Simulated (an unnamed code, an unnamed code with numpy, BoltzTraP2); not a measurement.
# Carriers in RbGdS2, part 2 of 3

How do electrons and holes move in RbGdS2? Find the band edges, their curvature and the transport coefficients against doping.

unnamed code; DFT PBEsol+U, scalar-relativistic, plane waves, PAW.

So far, gap on the ground-state mesh (eV): step 2 (a first look on a coarse mesh) 1.91; step 3 (the cell as tabulated) 1.97.

## (4) Band mesh and path

A mesh of 18×18×18 points at fixed density shows where the extrema lie and feeds the interpolation.

The input, input.yaml:

```yaml
crystal:
  lattice:
    - [2.0550001704, 1.1864549016, 7.633333]
    - [-2.0550001704, 1.1864549016, 7.633333]
    - [0.0, -2.3729098032, 7.633333]
  atoms:
    - { symbol: Rb, position: [1.0, 0.0, 0.0] }
    - { symbol: Gd, position: [0.5, 0.5, 0.5], spin: 7.68 }
    - { symbol: S, position: [0.230982045, 0.230982045, 0.230982045] }
    - { symbol: S, position: [0.769017955, 0.769017955, 0.769017955] }
kpoints:
  mp_grid: { grid: [9, 9, 9] }
  band_path:
    path:
      - [[0.0, 0.0, 0.0], [0.5, 0.5, 0.5], [0.81722752, 0.18277248, 0.5]]
      - [[0.5, -0.18277248, 0.18277248], [0.5, 0.0, 0.0], [0.0, 0.0, 0.0], [0.34138624, -0.34138624, 0.0]]
      - [[0.65861376, 0.0, 0.34138624], [0.5, 0.0, 0.5], [0.0, 0.0, 0.0]]
    npoints: 8
hamiltonian:
  xc: pbesol
  hubbard: { sites: [{ species: Gd, l: f, u_eff: 6.0 }] }
scf:
  occupations: { method: gaussian, width: 0.01 }
  n_extra_bands: 10
output:
  eigenvalues: true
  populations: true
  boltztrap: { nscf_kmesh: [18, 18, 18] }
magnetization:
  spin_polarized: true
checkpoint:
  read: start.run
  write: ck
  compress: false
  write_wavefunctions: false
  write_every: 100000
```

The run is started by

```console
$ dft run input.yaml --threads 2 --pin off --max-ram 5120MiB --backend cpu --events-out ev --progress --plain --runs-dir out
```

Numbers of over 12 decimals in the logs are rounded to 6 here.

Log:

```text
Warning: checkpoint.read: basis.xc_grid differs: saved 2, current 1 (points along each axis for each point of the dense box; where the key is left out runs that use forces, runs that use the stress, dielectric runs by a finite field, finite-displacement phonons, runs of phonons.displacement_patterns under a GGA or a meta-GGA, phonons by method: dfpt, dielectric runs by the response, runs on support functions, runs on [...]
[...]
Crystal: 4 atoms, lattice volume = 111.668 Å³
Basis set: ecut = 420 eV, 2197 PW (Γ), FFT grids on a1−a3, a2−a3, a3
Bands: 30, of which v1, the nominal top of the filled ones, is band 20 counted from 1 (19 counted from 0)
Symmetry: 12 space group operations
[...]
k-points: 85 of 729
[...]
SCF iter   1: F=—  HF=-14222.088852 eV  |F-HF|=—  |Δ(HF+E_count)|=         —  Δρ=4.32e-7 (↑4.22e-7 ↓4.32e-7)  dr2=4.32e-10  dr2_m=1.65e-11  M=7.000 μB ∫|m|=7.184 μB  β_m=0.30  ethr=1.00e-7  ⟨swp⟩=4.1  Hψ=40548  notcnv=0
eigensolver tolerance schedule: the retry pair's looser diagonalisation over-reported the residual by 90491.26 of it (diagonalisation noise at an unbounded share of the residual, at the tolerance the schedule requests for it); recorded, not acted on — ethr = c·dr2/N_el stays at c = 1.0e-1
[...]
SCF iter   2: F=-14222.088852 eV  HF=-14222.088852 eV  |F-HF|=1.82e-10  |Δ(HF+E_count)|=  3.53e-10  Δρ=2.56e-7 (↑2.47e-7 ↓2.56e-7)  dr2=2.19e-10  dr2_m=3.74e-12  M=7.000 μB ∫|m|=7.184 μB  ethr=1.11e-12  ⟨swp⟩=6.9  Hψ=22807  notcnv=0
SCF 1 converged in 2 iterations: F = -14222.088852 eV  dr2 = 2.19e-10
[...]
NSCF: frozen V_eff on 59 k-points
[...]
SCF converged after 2 iterations
Magnetization: 7.0000 μB (23.0000 up, 16.0000 down)
Absolute magnetization: 7.1843 μB (∫|ρ↑−ρ↓|, with the PAW one-centre terms)
[...]
Per-site moments (μB) at R_I (Å): [(-0.00157418, 1.375816), (6.983362, 1.152043), (-0.037827, 1.152043), (-0.037827, 1.152043)]
Free energy (F): -14222.088852 eV
[...]
Internal energy: -14222.088852 eV  (E = F + TS)
E sigma→0 (E₀):  -14222.088852 eV
Fermi energy:    7.368018 eV
[...]
--- Band table (eV; the first three rows and the last of 170) ---
  k-point 0 ↑: bands = [... 16 lower, -0.4196, 3.4304, 4.5390, 4.5390, 6.1511, 6.3840, 6.3840, 9.4411, ... 6 higher]
  k-point 1 ↑: bands = [... 16 lower, -0.4256, 3.5773, 4.4672, 4.5964, 5.8490, 6.1621, 6.2223, 9.3610, ... 6 higher]
  k-point 2 ↑: bands = [... 16 lower, -0.4363, 3.8758, 4.3362, 4.7262, 4.9906, 5.9130, 6.0956, 9.1143, ... 6 higher]
  k-point 84 ↓: bands = [... 16 lower, 9.7296, 10.3198, 10.3874, 10.6223, 10.7174, 10.7290, 10.7503, 10.8436, ... 6 higher]
Occupation matrices written to <dir>
--- Löwdin populations: 4 sites ---
  site symbol       q [e]    m [muB]
     0     Rb      8.2488    -0.0017
     1     Gd     17.3794     7.0867
     2      S      6.6220    -0.0455
     3      S      6.6220    -0.0455
  spilling = 0.003279 (of n_electrons = 39.000000)
```

Wall time 91 s (2 threads of Intel Xeon Platinum 8259CL at 2.50GHz (Skylake/Cascade Lake), shared host); peak memory 2.4 GiB.

Numbers from this step:

- free energy: -14222.0889 eV

The electronic bands at the labelled points (eV, zero at the Fermi level of the run; # counts the bands kept):

```csv
point,up #4,up #5,up #6,up #7,down #4,down #5,down #6,down #7
Γ,-1.22,-0.98,-0.98,2.07,-1.42,-1.17,-1.17,2.27
halfway,-1.61,-1.03,-1.03,2.10,-1.78,-1.22,-1.22,2.62
T,-2.02,-1.08,-1.08,2.12,-2.19,-1.26,-1.26,2.81
halfway,-2.24,-1.83,-1.35,2.03,-2.21,-1.84,-1.44,2.26
H2,-2.26,-2.25,-2.05,2.25,-2.23,-2.22,-2.00,2.57
jump to H0,-2.26,-2.25,-2.05,2.25,-2.23,-2.22,-2.00,2.57
halfway,-2.46,-2.23,-1.89,2.00,-2.38,-2.19,-1.89,2.38
L,-2.36,-2.03,-1.75,1.37,-2.27,-2.08,-1.79,1.85
halfway,-2.52,-1.52,-1.32,1.68,-2.50,-1.58,-1.43,2.15
Γ,-1.22,-0.98,-0.98,2.07,-1.42,-1.17,-1.17,2.27
halfway,-2.38,-1.95,-1.40,2.29,-2.32,-1.93,-1.48,2.62
S0,-2.28,-2.25,-2.04,2.27,-2.24,-2.21,-1.99,2.59
jump to S2,-2.28,-2.25,-2.04,2.27,-2.24,-2.21,-1.99,2.59
halfway,-2.38,-2.18,-1.79,1.51,-2.30,-2.15,-1.82,1.83
F,-2.60,-1.63,-1.61,0.95,-2.50,-1.68,-1.67,1.32
halfway,-2.54,-1.57,-1.45,1.66,-2.47,-1.63,-1.55,2.11
Γ,-1.22,-0.98,-0.98,2.07,-1.42,-1.17,-1.17,2.27
```

No band crosses the Fermi level on this path.

## (5) Curvature at the band edges

The curvature is taken from levels at small steps around each extremum, in 13 directions and at two step lengths.

input.yaml, the sections that differ from step 4:

```yaml
kpoints:
  mp_grid: { grid: [9, 9, 9] }
output:
  eigenvalues: true
  populations: true
  eigenstates:
    kpoints:
      - [0.0, -0.5, -0.5]
      - [0.002616507, -0.502616507, -0.5]
      - [0.001510641, -0.498489359, -0.503021283]
      - [0.009719061, -0.490280939, -0.490280939]
      - [0.002918335, -0.500781965, -0.502136369]
      - [0.000781965, -0.502918335, -0.497863631]
      - [0.008722564, -0.494977736, -0.493127586]
      - [-0.005022264, -0.508722564, -0.506872414]
      [... 98 more points cut here ...]
# crystal, hamiltonian, scf, magnetization, checkpoint: as in step 4
```

Log:

```text
[...]
Crystal: 4 atoms, lattice volume = 111.668 Å³
Basis set: ecut = 420 eV, 2197 PW (Γ), FFT grids on a1−a3, a2−a3, a3
Bands: 30, of which v1, the nominal top of the filled ones, is band 20 counted from 1 (19 counted from 0)
Symmetry: 12 space group operations
[...]
k-points: 85 of 729
[...]
SCF iter   2: F=-14222.088852 eV  HF=-14222.088852 eV  |F-HF|=1.82e-10  |Δ(HF+E_count)|=  3.53e-10  Δρ=2.56e-7 (↑2.47e-7 ↓2.56e-7)  dr2=2.19e-10  dr2_m=3.74e-12  M=7.000 μB ∫|m|=7.184 μB  ethr=1.11e-12  ⟨swp⟩=6.9  Hψ=22807  notcnv=0
SCF 1 converged in 2 iterations: F = -14222.088852 eV  dr2 = 2.19e-10
[...]
SCF converged after 2 iterations
Magnetization: 7.0000 μB (23.0000 up, 16.0000 down)
Absolute magnetization: 7.1843 μB (∫|ρ↑−ρ↓|, with the PAW one-centre terms)
[...]
Per-site moments (μB) at R_I (Å): [(-0.00157418, 1.375816), (6.983362, 1.152043), (-0.037827, 1.152043), (-0.037827, 1.152043)]
Free energy (F): -14222.088852 eV
[...]
Internal energy: -14222.088852 eV  (E = F + TS)
E sigma→0 (E₀):  -14222.088852 eV
Fermi energy:    7.368018 eV
[...]
--- Band table (eV; the first three rows and the last of 170) ---
  k-point 0 ↑: bands = [... 16 lower, -0.4196, 3.4304, 4.5390, 4.5390, 6.1511, 6.3840, 6.3840, 9.4411, ... 6 higher]
  k-point 1 ↑: bands = [... 16 lower, -0.4256, 3.5773, 4.4672, 4.5964, 5.8490, 6.1621, 6.2223, 9.3610, ... 6 higher]
  k-point 2 ↑: bands = [... 16 lower, -0.4363, 3.8758, 4.3362, 4.7262, 4.9906, 5.9130, 6.0956, 9.1143, ... 6 higher]
  k-point 84 ↓: bands = [... 16 lower, 9.7296, 10.3198, 10.3874, 10.6223, 10.7174, 10.7290, 10.7503, 10.8436, ... 6 higher]
Occupation matrices written to <dir>
--- Löwdin populations: 4 sites ---
  site symbol       q [e]    m [muB]
     0     Rb      8.2488    -0.0017
     1     Gd     17.3794     7.0867
     2      S      6.6220    -0.0455
     3      S      6.6220    -0.0455
  spilling = 0.003279 (of n_electrons = 39.000000)
```

The job ended after 26 s (2 threads; peak memory 0.87 GiB; 50 s of CPU time).

Numbers from this step:

- gap: 1.939 eV
- least direct gap at the extrema: 2.567 eV

Principal masses from central differences at 0.008 and 0.03 1/Å; none where several bands meet, where no mass tensor could be fitted or where the gap at the point is too small for a parabola. Band extrema:

```csv
band,point,k1,k2,k3,valleys in the zone,degeneracy,E - E_VBM (eV),direct gap there (eV),m1 (m_e),m2 (m_e),m3 (m_e),DOS mass of one valley (m_e),conductivity mass (m_e),non-parabolicity (1/eV)
conduction,F,0,-0.5,-0.5,3,1,1.939,2.567,0.312,0.535,1.75,0.663,0.531,-
valence,Γ,0,0,0,1,2,0,3.057,-,-,-,-,-,-
```

Cartesian directions of the cell. Directional masses, by row:

```csv
band,point,branch from the edge,offset from the edge (eV),m along 100 (m_e),m along 010 (m_e),m along 001 (m_e),m along 110 (m_e),m along 101 (m_e),m along 011 (m_e),m along 111 (m_e)
conduction,F,1,0,0.643,0.376,0.697,0.868,1.03,0.574,1.45
valence,Γ,1,0,0.769,0.77,2.58,0.77,1.21,0.986,1.14
valence,Γ,2,0,0.226,0.226,2.58,0.226,0.412,0.447,0.312
```

Band alignment, in eV, zero at the valence-band maximum:

```csv
,energy (eV)
conduction F,1.94
valence Γ,0.00
valence Γ,0.00
```

The refined gap is 1.939 eV, 29 meV under the value on the ground-state mesh, which misses an extremum. Spin–orbit coupling is left out, and with these heavy atoms it can move the edges and change the masses.

## (6) Transport from the interpolated bands

Boltzmann transport with one relaxation time: doping only moves the chemical potential, and τ drops out of the Seebeck and Hall coefficients.

This step: DFT PBEsol+U, scalar-relativistic, plane waves, PAW (unnamed code with numpy post-processing).

This step gave:

* hole density-of-states mass at 300 K: 0.965 m_e, all valleys
* electron density-of-states mass at 300 K: 0.888 m_e, all valleys; rough where light
* gap used: 1.939 eV

Rigid bands, constant relaxation time; rows that the mesh does not resolve are left out; y agrees with x. Transport, by row, the first 40 of 48 rows:

```csv
T (K),"doping (cm^-3, + holes)",mu - E_VBM (eV),S x (uV/K),S z (uV/K),sigma/tau x (1/(Ω m s)),sigma/tau z (1/(Ω m s)),kappa_e/tau x (W/(m K s)),kappa_e/tau z (W/(m K s)),S² sigma/tau x (W/(m K² s)),S² sigma/tau z (W/(m K² s)),"R_H, B along z (cm³/C)",Lorenz number (1e-8 V²/K²),conductivity mass (m_e),minority/majority carriers,mean S with tau ~ 1/DOS (uV/K)
300,-1.00e21,2.295,-35,-21.3,4.84e19,2.33e19,3.60e14,1.66e14,5.91e10,1.06e10,-0.00418,2.46,0.704,6.70e-41,1.4
300,-3.00e20,2.11,-62.5,-55.8,1.59e19,9.66e18,1.10e14,6.46e13,6.23e10,3.01e10,-0.0146,2.29,0.611,2.80e-37,-35.5
300,-1.00e20,2.018,-114,-109.7,5.53e18,3.56e18,3.53e13,2.19e13,7.19e10,4.28e10,-0.0446,2.11,0.578,2.90e-35,-77.7
300,-3.00e19,1.961,-196,-192.4,1.69e18,1.11e18,9.99e12,6.32e12,6.51e10,4.11e10,-0.149,1.95,0.564,9.10e-34,-152.2
300,-1.00e19,1.924,-283.4,-280.1,5.68e17,3.75e17,3.24e12,2.06e12,4.56e10,2.94e10,-0.448,1.88,0.559,1.10e-32,-236
300,-3.00e18,1.89,-384.4,-381.3,1.71e17,1.13e17,9.60e11,6.11e11,2.53e10,1.64e10,-1.49,1.86,0.558,1.40e-31,-335.5
300,-1.00e18,1.861,-478.3,-475.2,5.70e16,3.77e16,3.19e11,2.03e11,1.30e10,8.51e9,-4.49,1.85,0.557,1.30e-30,-428.9
300,-1.00e17,1.801,-676.4,-673.3,5.70e15,3.77e15,3.19e10,2.03e10,2.61e9,1.71e9,-44.9,1.85,0.557,1.30e-28,-626.7
300,1.00e17,0.1414,692.7,656,5.14e15,7.02e14,2.95e10,3.19e9,2.46e9,3.02e8,88.6,1.89,0.77,1.30e-28,623.1
300,1.00e18,0.0816,494.7,457.9,5.13e16,6.99e15,2.95e11,3.19e10,1.26e10,1.46e9,8.84,1.89,0.771,1.30e-30,425.2
300,3.00e18,0.0525,401,363.9,1.54e17,2.08e16,8.85e11,9.57e10,2.47e10,2.75e9,2.94,1.9,0.773,1.40e-31,331.7
300,1.00e19,0.019,300.4,262.7,5.08e17,6.70e16,2.95e12,3.19e11,4.59e10,4.63e9,0.87,1.91,0.78,1.20e-32,231.8
300,3.00e19,-0.0157,214.1,175.1,1.49e18,1.84e17,8.82e12,9.62e11,6.85e10,5.64e9,0.281,1.95,0.799,1.00e-33,147.6
300,1.00e20,-0.0654,132.7,95.6,4.68e18,4.64e17,2.83e13,3.35e12,8.24e10,4.24e9,0.0801,2.04,0.861,4.40e-35,75.8
300,3.00e20,-0.1341,72.6,108.7,1.22e19,8.72e17,7.96e13,1.23e13,6.43e10,1.03e10,0.0265,2.27,1.01,1.00e-36,29.8
300,1.00e21,-0.2376,55.4,124.5,2.68e19,5.76e18,2.09e14,3.33e13,8.23e10,8.92e10,0.00921,2.54,1.42,5.70e-39,-25.8
600,-1.00e21,2.281,-70.9,-46.8,4.78e19,2.22e19,6.98e14,3.00e14,2.41e11,4.86e10,-0.00418,2.4,0.717,6.10e-21,-14.7
600,-3.00e20,2.096,-118.1,-102.9,1.56e19,9.05e18,2.07e14,1.05e14,2.18e11,9.58e10,-0.0145,2.14,0.629,7.40e-19,-69.9
600,-1.00e20,1.991,-189.7,-178.1,5.38e18,3.30e18,6.58e13,3.55e13,1.94e11,1.05e11,-0.0442,1.98,0.601,1.70e-17,-138.6
600,-3.00e19,1.91,-283.9,-273.7,1.64e18,1.02e18,1.92e13,1.06e13,1.32e11,7.67e10,-0.148,1.9,0.59,2.70e-16,-230.3
600,-1.00e19,1.848,-375.7,-365.8,5.48e17,3.45e17,6.33e12,3.51e12,7.73e10,4.61e10,-0.444,1.87,0.587,2.70e-15,-321.1
600,-3.00e18,1.783,-478.4,-468.7,1.64e17,1.04e17,1.89e12,1.05e12,3.76e10,2.28e10,-1.48,1.86,0.586,3.10e-14,-423.4
600,-1.00e18,1.726,-572.8,-563.1,5.49e16,3.46e16,6.30e11,3.50e11,1.80e10,1.10e10,-4.45,1.86,0.586,2.80e-13,-517.6
600,-1.00e17,1.607,-771.1,-761.4,5.49e15,3.46e15,6.30e10,3.50e10,3.26e9,2.01e9,-44.5,1.86,0.586,2.80e-11,-715.9
600,1.00e17,0.3507,805.6,835.9,4.09e15,4.92e14,4.85e10,1.09e10,2.65e9,3.43e8,88.5,2.08,0.976,2.80e-11,723.1
600,1.00e18,0.2315,607.4,637.8,4.08e16,4.91e15,4.85e11,1.09e11,1.51e10,2.00e9,8.85,2.08,0.976,2.80e-13,524.9
600,3.00e18,0.1743,513,544,1.22e17,1.47e16,1.45e12,3.26e11,3.22e10,4.35e9,2.95,2.08,0.978,3.10e-14,430.6
600,1.00e19,0.111,410.4,443.3,4.06e17,4.85e16,4.84e12,1.08e12,6.83e10,9.54e9,0.883,2.09,0.983,2.70e-15,328
600,3.00e19,0.0512,318.8,357,1.20e18,1.42e17,1.44e13,3.22e12,1.22e11,1.81e10,0.294,2.11,0.999,2.90e-16,236.7
600,1.00e20,-0.0208,224.8,280.4,3.80e18,4.48e17,4.74e13,1.02e13,1.92e11,3.52e10,0.0878,2.18,1.05,2.10e-17,143.1
600,3.00e20,-0.0998,153.6,239.9,1.00e19,1.31e18,1.36e14,2.53e13,2.37e11,7.54e10,0.0298,2.31,1.18,1.50e-18,67.9
600,1.00e21,-0.208,108,172.8,2.50e19,5.37e18,3.68e14,6.00e13,2.91e11,1.60e11,0.00957,2.4,1.53,5.70e-20,2.9
900,-1.00e21,2.261,-103.9,-73.5,4.70e19,2.10e19,9.81e14,3.94e14,5.08e11,1.13e11,-0.00417,2.28,0.735,4.90e-14,-36
900,-3.00e20,2.068,-166,-141.5,1.52e19,8.24e18,3.00e14,1.33e14,4.19e11,1.65e11,-0.0144,2.11,0.657,2.00e-12,-101.3
900,-1.00e20,1.945,-245.1,-224,5.20e18,2.99e18,9.77e13,4.49e13,3.12e11,1.50e11,-0.0437,1.99,0.631,2.90e-11,-180.9
900,-3.00e19,1.838,-342.8,-323.1,1.58e18,9.25e17,2.89e13,1.35e13,1.85e11,9.65e10,-0.146,1.94,0.622,3.80e-10,-278.3
900,-1.00e19,1.748,-435.7,-416.4,5.27e17,3.11e17,9.60e12,4.50e12,1.00e11,5.39e10,-0.439,1.93,0.619,3.60e-9,-371
900,-3.00e18,1.654,-538.8,-519.6,1.58e17,9.36e16,2.87e12,1.35e12,4.60e10,2.53e10,-1.47,1.92,0.618,4.10e-8,-474.1
900,-1.00e18,1.568,-633.3,-614.2,5.28e16,3.12e16,9.58e11,4.49e11,2.12e10,1.18e10,-4.4,1.92,0.618,3.70e-7,-568.5
900,-1.00e17,1.389,-831.6,-812.5,5.28e15,3.12e15,9.65e10,4.51e10,3.65e9,2.06e9,-44,1.93,0.618,3.70e-5,-766.8
```

Mean of the diagonal. Seebeck coefficient against p-type doping:

```csv
p-type doping (cm^-3),300 K (μV/K),600 K (μV/K),900 K (μV/K)
1.0e17,680,816,914
1.0e18,482,618,716
3.0e18,389,523,622
1.0e19,288,421,519
3.0e19,201,332,426
1.0e20,120,243,329
3.0e20,84.7,182,248
1.0e21,78.4,130,174
```

Density of states against energy, zero at the valence-band maximum; read off at these points:

energy (eV), density of states (states/eV/cell) and a bar:
```
    -1.50       8.84 ############################
    -1.40       9.41 ##############################
    -1.30       4.68 ###############
    -1.26       5.79 ##################
    -1.20       5.08 ################
    -1.10       2.20 #######
    -1.00       3.44 ###########
    -0.90       5.47 #################
    -0.80       6.37 ####################
    -0.76       6.51 #####################
    -0.70       6.23 ####################
    -0.60       4.22 #############
    -0.50       4.12 #############
    -0.40       4.38 ##############
    -0.30       2.19 #######
    -0.20       0.60 ##
    -0.10       0.35 #
     0.00       0.02 
     0.10       0.00 
     0.20       0.00 
     0.30       0.00 
     0.40       0.00 
     0.50       0.00 
     0.60       0.00 
     0.70       0.00 
     0.80       0.00 
     0.90       0.00 
     1.00       0.00 
     1.10       0.00 
     1.20       0.00 
     1.30       0.00 
     1.40       0.00 
     1.50       0.00 
     1.60       0.00 
     1.70       0.00 
     1.80       0.00 
     1.90       0.00 
     2.00       0.16 #
     2.10       0.29 #
     2.20       0.41 #
     2.30       0.55 ##
     2.40       0.96 ###
     2.50       1.11 ####
     2.60       1.25 ####
     2.70       1.42 #####
     2.80       1.63 #####
     2.90       1.89 ######
     3.00       2.25 #######
     3.10       1.95 ######
     3.20       2.44 ########
     3.24       2.61 ########
     3.30       2.11 #######
     3.40       2.05 #######
```

Settings: bands on 18×18×18 points, 3227 star functions (5 a point), sums on 120×120×120; no shift of the gap.

[end of part 2 of 3]

[Launcher and loader lines and one remark on files are left out of these logs.]

[Logs are printed without paths, hosts, clocks, repeated set-up lines and the standing remarks that a program may print on its own settings, such as how far it seeks lower states.]

[Hosts, paths, dates, database ids (printed as entryN), source tags and the programs' standing remarks are cut or masked in the printed files.]
